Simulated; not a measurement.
# V_C (site 1) (−2) in a 108-atom cell of SiC (P6_3mc), part 2 of 2

Aim: the structure, spin and electronic states of V_C (site 1) in SiC (P6_3mc) with charge −2. The model is a cell of 108 host atoms with 1 C taken out.

Plane-wave PAW DFT, r2SCAN; relaxation and single points of a defect supercell at fixed charge in a uniform background.

So far. Step 2 (Relaxation, r2SCAN): Among the atoms that came to bonding distance: Si53–Si51 2.48 Å (from 2.99); Si100–Si51 2.46 Å (from 2.99).

### 3. Levels and charges at this geometry

Level of this step: plane-wave PAW DFT, r2SCAN; single point of a charged defect supercell on the structure relaxed with r2SCAN; PAW set soft_1.

Defect states can disperse in a cell of this size, so the energy is taken again at a 2×2×2 shifted mesh, on the relaxed structure. This run also reports how far each state near the gap is spread.

The sampling is now a 2×2×2 shifted mesh.

File qm2.point/input.yaml:

```yaml
crystal:
  checkpoint: "../qm2.relax.run"
  host: checkpoint
total_charge: -2
basis:
  ecutwfc: 500
  xc_grid: 2
hamiltonian:
  xc: r2scan
  pseudopotentials: { kind: paw, paw: { folder: soft_1 } }
kpoints:
  mp_grid: { grid: [2, 2, 2], shift: [0.5, 0.5, 0.5] }
scf:
  occupations: { method: fermi_dirac, width: 0.01 }
  max_iter: 100
output:
  forces: true
  eigenvalues: true
  charged_corrections:
    epsilon: [7.09, 7.09, 7.35]
    static_epsilon: [10.43, 10.43, 10.95]
    defect_position: [0.555556, 0.444444, 0.541528]
  eigenstates: { localisation: true }
  populations: true
  band_densities: [{ bands: [v1, v1] }, { bands: [c1, c1] }]
  write_density: true
  write_potential: true
  volumetric_format: npy
checkpoint:
  read: "../qm2.relax.run"
  write: "../qm2.point.run"
  compress: false
  write_wavefunctions: false
  write_every: 100000
```

The run is started by

```console
$ dft run input.yaml --threads 8 --pin off --max-ram 15073MiB --backend cpu --events-out ev --progress --plain --runs-dir out
```

Numbers of over 12 decimals in the logs are rounded to 6 here.

Log:

```text
[...]
crystal.checkpoint: the structure is that of <dir>, a `relax` run, at its step 12: its result, under r2scan at a charge of -2 e; 107 atoms read, 0 with a starting moment; crystal.structure_sha256 for this input is
[...]
Crystal: 107 atoms, lattice volume = 1018.630 Å³
Basis set: ecut = 500 eV, 25889 PW (Γ), exchange–correlation on 144×144×216 points (8 copies of the dense FFT grid, shifted against one another)
Bands: 322, of which v1, the nominal top of the filled ones, is band 215 counted from 1 (214 counted from 0)
Symmetry: 1 space group operations
[...]
k-points: 4 of 8 (time reversal used)
[...]
SCF iter   6: F=-47843.166396 eV  HF=-47843.166396 eV  |F-HF|=1.93e-8  |Δ(HF+E_count)|=   6.34e-7  Δρ=2.85e-6  dr2=8.21e-8  dr2_τ=4.43e-9  ethr=2.33e-11  ⟨swp⟩=14.0  Hψ=11155  notcnv=0
SCF 1 converged in 6 iterations: F = -47843.166396 eV  dr2 = 8.21e-8
[...]
SCF converged after 6 iterations
Free energy (F): -47843.166396 eV
[...]
Internal energy: -47843.166396 eV  (E = F + TS)
E sigma→0 (E₀):  -47843.166396 eV
Entropy (-TS):   -0.000000 eV (-0.000 meV/atom)
Fermi energy:    12.888971 eV
[...]
--- Forces (eV/Å), atoms counted from 1 ---
  atom   1  Si     0.05693966    -0.02760723     0.04955324
  atom   2  Si    -0.03953360     0.05509271     0.03728211
  [... 42 atoms left out ...]
  atom  45  C     -0.06624936    -0.03052636    -0.03601374
  [... 1 atom left out ...]
  atom  47  C     -0.02822619     0.00574830    -0.00263905
  [... 3 atoms left out ...]
  atom  51  Si    -0.07714252     0.04008960     0.01148474
  [... 1 atom left out ...]
  atom  53  Si    -0.09395862    -0.16579601     0.05096579
  [... 2 atoms left out ...]
  atom  56  C      0.05997472    -0.05820175    -0.06775450
  [... 31 atoms left out ...]
  atom  88  Si     0.07203173    -0.07650550    -0.02048500
  [... 3 atoms left out ...]
  atom  92  C      0.04241356     0.06553239    -0.01478109
  [... 1 atom left out ...]
  atom  94  C     -0.01045293     0.02926237    -0.01881478
  [... 5 atoms left out ...]
  atom 100  Si     0.08819079     0.18071446     0.07792316
  [... 2 atoms left out ...]
  atom 103  C      0.10173684    -0.06529731    -0.05340716
  [... 4 atoms left out ...]
  max |Σ_I F_I| component: 2.30e-2 eV/Å
[...]
F Makov-Payne    = n/a  (the rows are of the electrons' constant alone; dft place-levels tells what screens the charge)
[...]
--- Band table (eV) ---
[...]
[... further k-points left out ...]
--- Löwdin populations: 107 sites ---
  site symbol       q [e]
     0     Si      2.8866
     1     Si      2.8913
  [... 42 atoms left out ...]
    44      C      5.0117
  [... 1 atom left out ...]
    46      C      5.0092
  [... 3 atoms left out ...]
    50     Si      3.3204
  [... 1 atom left out ...]
    52     Si      3.3658
  [... 2 atoms left out ...]
    55      C      5.0089
  [... 31 atoms left out ...]
    87     Si      3.4065
  [... 3 atoms left out ...]
    91      C      5.0152
  [... 1 atom left out ...]
    93      C      5.0130
  [... 5 atoms left out ...]
    99     Si      3.3505
  [... 2 atoms left out ...]
   102      C      5.0101
  [... 4 atoms left out ...]
  spilling = 0.011027 (of n_electrons = 430.000000)
--- Band densities, each state counted as filled ---
  window                                       electrons  max residual (eV)  cut levels
  bands: [v1, v1]                               2.000000             3.3e-9           0
  bands: [c1, c1]                               2.000000             6.9e-5           0
```

It took 82 s on 8 threads of Arm Neoverse V2, shared host; peak memory 7.4 GiB; 11 min of CPU time.

Under r2SCAN at a 2×2×2 shifted mesh the largest force component on this structure is 0.18 eV/Å, so it isn't at rest in these settings.

From eigenstates.tsv, first k-point; energies on the run's zero. The participation number counts the atoms that a state is spread over, of 107; bands count from 0.

```csv
spin,band,energy (eV),occupation,participation,largest share on,share
both,209,9.986,2.00,56.9,C57,0.06
both,210,10.019,2.00,70.8,C70,0.03
both,211,10.129,2.00,49.2,C11,0.05
both,212,10.209,2.00,73.8,C106,0.03
both,213,12.122,2.00,12.5,Si53,0.17
both,214,12.341,2.00,12.7,Si88,0.20
both,215,13.232,0.00,67.3,Si53,0.04
both,216,13.356,0.00,73.2,Si28,0.02
both,217,13.523,0.00,69.2,Si51,0.05
both,218,13.746,0.00,68.2,Si51,0.04
both,219,13.934,0.00,99.5,Si1,0.02
```

Under r2SCAN at the first k-point of a 2×2×2 shifted mesh, the highest filled state is spread over 13 of 107 atoms, and the lowest empty one, 0.89 eV above it, is spread over 67 of 107 atoms.

Löwdin populations of the atoms near the centre, and their excess over far atoms of the same element, which can also hold differences between inequivalent host sites (the log counts sites from 0):

```csv
atom,distance from the centre (Å),electrons,excess
Si51,1.54,3.320,0.422
Si100,1.63,3.350,0.452
Si53,1.64,3.366,0.467
Si88,1.70,3.407,0.508
C45,2.90,5.012,-0.027
C92,2.91,5.015,-0.024
C103,2.91,5.010,-0.029
C56,2.92,5.009,-0.030
```

Smooth density of the highest filled band in the ac plane at fractional y = 0.444, through the centre, with atoms of Si and C within 0.45 Å of it.

Values in units of 1e-2 Å⁻³, 13 rows by 16 columns, each cell a mean:
```
0.0 0.0 0.0 0.0 0.0 0.0 0.0 0.0 0.0 0.0 0.0 0.0 0.0 0.0 0.0 0.0
0.0 0.0 0.0 0.0 0.0 0.0 0.0 0.0 0.0 0.0 0.0 0.0 0.0 0.0 0.0 0.0
0.0 0.0 0.0 0.0 0.1 0.1 0.0 0.0 0.1 0.0 0.0 0.0 0.1 0.1 0.1 0.0
0.1 0.0 0.0 0.1 0.1 0.1 0.4 0.6 0.4 0.2 0.5 0.4 0.1 0.2 0.1 0.0
0.1 0.1 0.0 0.1 0.1 0.3 1.2 2.7 1.8 0.5 0.3 0.3 0.2 0.1 0.0 0.1
0.7 0.7 1.1 1.3 2.2 0.5 3.6 6.8 3.7 1.0 2.0 1.4 0.3 1.5 1.1 1.2
0.7 0.9 1.1 0.8 1.4 0.3 0.9 1.6 1.2 3.7 8.0 5.0 0.6 1.1 0.9 0.8
0.0 0.1 0.0 0.0 0.0 0.1 0.2 0.1 0.3 0.8 1.0 0.6 0.2 0.1 0.1 0.0
0.1 0.1 0.1 0.0 0.0 0.1 0.1 0.2 0.1 0.1 0.4 0.2 0.1 0.1 0.0 0.1
0.0 0.0 0.1 0.2 0.1 0.0 0.0 0.0 0.0 0.0 0.0 0.0 0.0 0.1 0.1 0.1
0.0 0.0 0.0 0.1 0.1 0.0 0.0 0.0 0.0 0.1 0.0 0.0 0.0 0.1 0.1 0.1
0.0 0.0 0.0 0.0 0.0 0.0 0.0 0.0 0.0 0.0 0.0 0.0 0.0 0.0 0.0 0.0
0.0 0.0 0.0 0.0 0.0 0.0 0.0 0.0 0.0 0.0 0.0 0.0 0.0 0.0 0.0 0.0
```
Columns run along a (9.0 Å), rows up along c (14.7 Å). Atoms in or near the plane, at fractional coordinates: Si at (0.23, 0.34), Si at (0.22, 0.67), C at (0.22, 0.21), C at (0.22, 0.54), Si at (0.56, 0.33), Si at (0.54, 0.65), C at (0.56, 0.21), Si at (0.89, 0.33), Si at (0.88, 0.66), C at (0.89, 0.21), C at (0.89, 0.54).

Smooth density of the lowest empty band in the ac plane at fractional y = 0.444, through the centre, with atoms of Si and C within 0.45 Å of it.

Values in units of 1e-2 Å⁻³, 13 rows by 16 columns, each cell a mean:
```
0.2 0.1 0.2 0.3 0.3 0.2 0.1 0.4 0.5 0.5 0.3 0.1 0.2 0.4 0.5 0.4
0.1 0.0 0.0 0.0 0.0 0.0 0.0 0.0 0.0 0.0 0.0 0.0 0.0 0.0 0.0 0.0
0.1 0.0 0.1 0.1 0.1 0.1 0.1 0.1 0.1 0.1 0.1 0.1 0.1 0.2 0.2 0.1
0.0 0.0 0.1 0.1 0.1 0.0 0.0 0.0 0.1 0.2 0.2 0.1 0.1 0.1 0.2 0.1
0.2 0.1 0.1 0.0 0.1 0.1 0.1 0.2 0.3 0.9 0.9 0.3 0.1 0.0 0.0 0.1
0.3 0.3 0.3 0.2 0.3 0.1 0.4 0.4 0.4 1.6 2.2 1.3 0.2 0.4 0.3 0.3
0.4 0.3 0.2 0.2 0.2 0.2 1.5 2.3 1.1 0.3 0.5 0.7 0.2 0.5 0.5 0.3
0.2 0.1 0.1 0.2 0.2 0.1 0.2 0.4 0.5 0.3 0.1 0.1 0.1 0.1 0.2 0.2
0.1 0.1 0.2 0.1 0.1 0.1 0.1 0.2 0.1 0.1 0.1 0.1 0.1 0.2 0.1 0.1
0.1 0.2 0.3 0.2 0.2 0.2 0.2 0.2 0.2 0.1 0.1 0.2 0.2 0.3 0.2 0.2
0.3 0.3 0.2 0.3 0.5 0.3 0.2 0.2 0.6 0.4 0.3 0.3 0.2 0.2 0.5 0.5
0.4 0.4 0.1 0.0 0.1 0.2 0.3 0.1 0.0 0.1 0.3 0.5 0.3 0.0 0.0 0.2
0.1 0.2 0.3 0.2 0.2 0.2 0.1 0.3 0.3 0.3 0.2 0.1 0.2 0.3 0.3 0.3
```
Columns run along a (9.0 Å), rows up along c (14.7 Å). Atoms in or near the plane, at fractional coordinates: Si at (0.23, 0.34), Si at (0.22, 0.67), C at (0.22, 0.21), C at (0.22, 0.54), Si at (0.56, 0.33), Si at (0.54, 0.65), C at (0.56, 0.21), Si at (0.89, 0.33), Si at (0.88, 0.66), C at (0.89, 0.21), C at (0.89, 0.54).

Electrostatic potential energy in the ac plane at fractional y = 0.444, through the centre, with atoms of Si and C within 0.45 Å of it. With pseudopotentials it is smooth inside the atoms' cores, unlike the true potential.

Ten even steps from '_' (-25 eV) to '@' (13 eV), each cell a mean:
```
######%%@@@@@@@@%%####%%@@@@@@@@%%######%%@@@@@@%%
@@@@@@@@@@@@@@@@@@@@@@@@@@@@@@@@@@@@@@@@@@@@@@@@@@
%%%%%%@@@@@@@@@@@@%%%%@@@@@@@@@@@@%%%%%%@@@@@@@@@@
##**##%%@@@@@@@@%%****%%@@@@@@@@%%****##%%@@@@@@%%
######%%@@@@@@@@%%####%%@@@@@@@@%%##**##%%@@@@@@%%
@@@@@@@@@@@@@@@@@@@@@@@@@@@@@@@@@@@@@@@@@@@@@@@@@@
@@@@@@%%**==++##@@@@@@@@%%%%%%@@@@@@@@@@%%++==**%%
%%@@%%++__==::::##@@%%**::::..==%%@@@@%%::::==..==
%%@@%%**..::..--##@@%%==..++::..##@@@@%%--..--..==
@@@@@@@@##++++%%@@@@@@%%++----**%%@@@@@@%%**==**%%
@@%%@@%%::____==%%%%%%%%@@@@@@@@@@%%@@@@**..__..##
##**####==....**%%##++##%%@@@@@@##++++####::..::##
######%%@@@@@@@@@@%%##%%@@@@@@@@##++++##@@@@@@@@@@
@@@@@@@@@@@@@@@@@@@@@@@@@@@@@@@@@@@@@@@@@@@@@@@@@@
@@@@@@%%**--==**%%@@@@%%##==--++%%@@@@@@%%++==++##
%%@@%%**__==--..**%%@@##..::++__++%%@@%%--..==..::
%%@@@@##::::..::##@@@@##--..::..**@@@@%%==..::..==
@@@@@@@@##++++##@@@@@@@@%%++++##@@@@@@@@%%**==**%%
%%%%%%%%::____==%%%%%%%%==____::%%%%%%%%##..__..**
##****##==..::++##****##**::..==####**####::..::##
##**##%%@@@@@@@@%%####%%@@@@@@@@%%##**##%%@@@@@@@@
@@@@@@@@@@@@@@@@@@@@@@@@@@@@@@@@@@@@@@@@@@@@@@@@@@
%%%%%%@@@@@@@@@@@@%%%%@@@@@@@@@@@@%%%%%%@@@@@@@@@@
##****%%@@@@@@@@%%****##@@@@@@@@%%****##%%@@@@@@%%
```
Columns run along a (9.0 Å; values clipped at the 3rd and 97th percentile), rows up along c (14.7 Å). Atoms in or near the plane, at fractional coordinates: Si at (0.23, 0.34), Si at (0.22, 0.67), C at (0.22, 0.21), C at (0.22, 0.54), Si at (0.56, 0.33), Si at (0.54, 0.65), C at (0.56, 0.21), Si at (0.89, 0.33), Si at (0.88, 0.66), C at (0.89, 0.21), C at (0.89, 0.54).

From the caveats of place-levels on the r2SCAN run of this state at a 2×2×2 shifted mesh, each cut to its opening words:

- charge −2: it parts from the run at its places by a charge that spreads by about 1.5 Å along one vector (1.3 Å or more is wide), by its potential at epsilon [7.09, 7.09, [...]
- charge −2: its sublattices stand up to 0.0420 Å off the host's, which by the two runs' forces adds about -0.01 eV to its energy against the host's, and moves the band [...]

### 4. What came out

| Quantity | Value |
| --- | --- |
| charge | −2 |
| total moment | none, the run has no spin polarisation |
| energy over the lowest state of this charge, uncorrected | 0.07 eV |
| energy gained in the first finished relaxation of this state as set up | 5.79 eV, from the randomly displaced start |
| largest displacement from the ideal sites | 0.35 Å |
| atoms nearest to the centre | Si 1.54, Si 1.63, Si 1.64, Si 1.70, C 2.90, C 2.91, C 2.91, C 2.92, C 2.96 Å |
| highest filled state at the first k-point | spread over 13 of 107 atoms |
| lowest empty state at the first k-point | 0.89 eV above it, spread over 67 of 107 atoms |

**Reading.** At charge −2 the cell relaxes by 5.79 eV from its start (a figure that depends in part on that start) in its first finished relaxation; after the last one (r2SCAN) atoms stand up to 0.35 Å from the ideal sites; at the first k-point the highest filled state is spread over 13 of 107 atoms and the lowest empty one lies 0.89 eV above it. place-levels (r2SCAN) holds charge −2 at 2 μB (lowest) and 0 μB (0.08 eV over the lowest), and puts (−1/−2) at 2.55 eV (with band filling) above the valence top, with a gap of 2.36 eV. Another run of this charge, with another spin or start, lies 0.07 eV lower under r2SCAN at a 2×2×2 shifted mesh, a margin that sampling or further relaxation can turn. The energy fell by 5.785 eV from the randomly displaced start; against the sites as typed, Si51 ends farthest off, by 0.35 Å, once the mean shift is taken out. What this leaves open: the images are only 9.0 Å apart; r2SCAN makes the gap too small and tends to spread out bound carriers; force components of up to 0.18 eV/Å remain in a run at the final settings.

[Logs are printed without paths, hosts, clocks, repeated set-up lines and the standing remarks that a program may print on its own settings, such as how far it seeks lower states.]

[Hosts, paths, dates, database ids (printed as entryN), source tags and the programs' standing remarks are cut or masked in the printed files.]

[A defect's name tells the site on which it was built; relaxed atoms can leave that site.]

[For some hosts the program warned that the k-mesh of the response run may be too coarse for force constants and the static dielectric constant; such warnings are not shown here.]
